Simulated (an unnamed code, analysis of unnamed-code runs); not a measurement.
# Ba2ZnF6 (I4/mmm), nudged elastic band: V_F hop (2.8 Å) (q = +1), part 2 of 4

How high is the barrier when F changes place in Ba2ZnF6 (I4/mmm)? The case: V_F hop (2.8 Å), charge +1, in a cell of 36 host atoms with 1 F taken out.

unnamed code; plane-wave PAW DFT, LDA; nudged elastic band between two relaxed defect structures at fixed charge in a uniform background.

So far: The starting structure; Relaxation of the start point, charge +1.

### 3. Relaxation of the end point, charge +1

Level of this step: plane-wave PAW DFT, LDA; relaxation of all atoms of a defect supercell at fixed charge in a uniform background (unnamed code).

The end point is relaxed in the same cell and settings, so that the two energies compare.

qp1.end/input.yaml

```yaml
crystal:
  lattice:
    - [0.0, -8.0738853, 0.0]
    - [8.0738853, 0.0, 0.0]
    - [-2.01847133, 2.01847133, 7.75712553]
  atoms:
    - { symbol: Ba, position: [0.42505017, 0.42505017, 0.70020067] }
    - { symbol: Ba, position: [0.07494983, 0.07494983, 0.29979933] }
[... 7 atom lines left out ...]
    - { symbol: Ba, position: [0.42505017, 0.92505017, 0.70020067] }
[... 7 atom lines left out ...]
    - { symbol: F, position: [0.0, 0.75, 0.0] }
[... 2 atom lines left out ...]
    - { symbol: Zn, position: [0.75, 0.25, 0.0] }
[... 1 atom line left out ...]
    - { symbol: F, position: [0.6883018, 0.1883018, 0.7532072] }
    - { symbol: F, position: [0.689682, -0.310318, -0.241272] }
[... 3 atom lines left out ...]
    - { symbol: Ba, position: [0.92505017, 0.92505017, 0.70020067] }
[... 1 atom line left out ...]
    - { symbol: Zn, position: [0.75, 0.75, 0.0] }
    - { symbol: F, position: [0.8116982, 0.8116982, 0.2467928] }
    - { symbol: F, position: [0.75, 0.5, 0.0] }
    - { symbol: F, position: [0.625, 0.875, 0.5] }
    - { symbol: F, position: [0.875, 0.625, 0.5] }
    - { symbol: F, position: [0.5, 0.75, 0.0] }
total_charge: 1
basis:
  ecutwfc: 420
  xc_grid: 2
hamiltonian:
  xc: lda
kpoints:
  mp_grid: { grid: [1, 1, 1], shift: [0.25, 0.25, 0.25] }
scf:
  occupations: { method: fixed }
  max_iter: 80
output:
  forces: true
relax:
  f_tol: 0.02
  max_steps: 70
  random_displacement: { amplitude: 0.03, seed: 7248 }
```

The run is started by

```bash
dft run input.yaml --threads 4 --pin off --max-ram 7536MiB --backend cpu --events-out ev --progress --plain --runs-dir out
```

Numbers of over 12 decimals in the logs are rounded to 6 here.

Output:

```text
[...]
Crystal: 35 atoms, lattice volume = 505.669 Å³
Basis set: ecut = 420 eV, 9911 PW (Γ), exchange–correlation on 108×108×120 points (8 copies of the dense FFT grid, shifted against one another)
Bands: 179, of which v1, the nominal top of the filled ones, is band 144 counted from 1 (143 counted from 0)
Symmetry: 1 space group operations
k-points: 1
[...]
SCF iter   1: F=—  HF=-77540.690173 eV  |F-HF|=—  |Δ(HF+E_count)|=         —  Δρ=1.14e-2  dr2=1.24e0  ethr=1.77e-3  ⟨swp⟩=5.0  Hψ=602  notcnv=0  defer=33
[...]
SCF iter   8: F=-77540.259734 eV  HF=-77540.259738 eV  |F-HF|=3.78e-6  |Δ(HF+E_count)|=   2.42e-5  Δρ=3.85e-5  dr2=4.32e-6  ethr=3.47e-9  ⟨swp⟩=3.0  Hψ=758  notcnv=0
SCF 1 converged in 8 iterations: F = -77540.259734 eV  dr2 = 4.32e-6
[...]
- { symbol: F, position: [0.123988, 0.376839, 0.495250] }
    - { symbol: F, position: [0.370757, 0.127267, 0.506459] }
    - { symbol: F, position: [-0.003334, 0.194965, 0.002528] }
    - { symbol: Ba, position: [0.413430, 0.919698, 0.691681] }
    - { symbol: Ba, position: [0.082793, 0.572252, 0.296544] }
    - { symbol: Zn, position: [0.250710, 0.752012, 0.000539] }
    - { symbol: F, position: [0.310102, 0.808210, 0.244145] }
    - { symbol: F, position: [0.185115, 0.689204, 0.755772] }
[...]
- { symbol: Ba, position: [0.931494, 0.428740, 0.694913] }
    - { symbol: Ba, position: [0.570159, 0.081061, 0.313988] }
    - { symbol: Zn, position: [0.752986, 0.263095, 0.000125] }
[...]
- { symbol: Ba, position: [0.923208, 0.920686, 0.692165] }
    - { symbol: Ba, position: [0.566940, 0.571602, 0.302037] }
    - { symbol: Zn, position: [0.752320, 0.735701, -0.001102] }
[...]
- { symbol: F, position: [0.809797, 0.498957, -0.002417] }
    - { symbol: F, position: [0.622002, 0.870334, 0.495079] }
    - { symbol: F, position: [0.869825, 0.618225, 0.483361] }
    - { symbol: F, position: [0.503313, 0.695499, -0.001604] }
[key lines of the parts left out:]
SCF converged after 7 iterations
Free energy (F): -77541.147387 eV
Fermi energy:    5.804661 eV
```

Elapsed: 29 s, on 4 threads of Arm Neoverse V2, shared host; peak memory 0.75 GiB; 1.8 min of CPU time.

Step by step:

| step | energy less that of the first step (eV) | largest force component (eV/Å) |
| --- | --- | --- |
| 1 | 0.0000 | 1.2993 |
| 2 | -0.1755 | 1.2127 |
| 3 | -0.6551 | 0.4046 |
| 4 | -0.7231 | 0.0923 |
| 5 | -0.8075 | 0.0943 |
| 6 | -0.8345 | 0.0864 |
| 7 | -0.8861 | 0.0270 |
| 8 | -0.8877 | 0.0062 |

The atoms that moved most (Å, from the sites as typed, ahead of the random displacement, the mean shift of all atoms taken out):

| atom | dx | dy | dz | length |
| --- | --- | --- | --- | --- |
| F6 | -0.002 | -0.516 | 0.020 | 0.516 |
| F32 | 0.002 | -0.487 | -0.015 | 0.488 |
| F9 | -0.444 | 0.032 | 0.024 | 0.446 |
| F18 | 0.434 | 0.023 | 0.004 | 0.435 |
| F35 | -0.431 | -0.030 | -0.008 | 0.433 |
| F27 | 0.429 | -0.033 | 0.000 | 0.430 |
| F15 | -0.003 | 0.390 | -0.024 | 0.390 |
| F31 | 0.349 | 0.075 | -0.133 | 0.381 |

Neighbours of F24 at the end:

| atom | distance (Å) |
| --- | --- |
| Zn30 | 1.850 |
| F33 | 2.725 |
| F18 | 2.737 |
| F35 | 2.747 |
| Ba10 | 2.756 |
| Ba28 | 2.761 |
| F17 | 2.867 |
| F32 | 2.947 |
| F25 | 2.960 |

Numbers from this step:

```
free energy                                                                                       : -77541.1474 eV
largest move from the ideal geometry of this structure, a common shift of the far atoms taken out : 0.5209 Å
```

The relaxation gained 0.888 eV and ended with a largest force component of 0.0062 eV/Å. The end lies 0.194 eV above the start.

[end of part 2 of 4]

[Logs are printed without paths, hosts, clocks, repeated set-up lines and the standing remarks that a program may print on its own settings, such as how far it seeks lower states.]

[Hosts, paths, dates, database ids (printed as entryN), source tags and the programs' standing remarks are cut or masked in the printed files.]
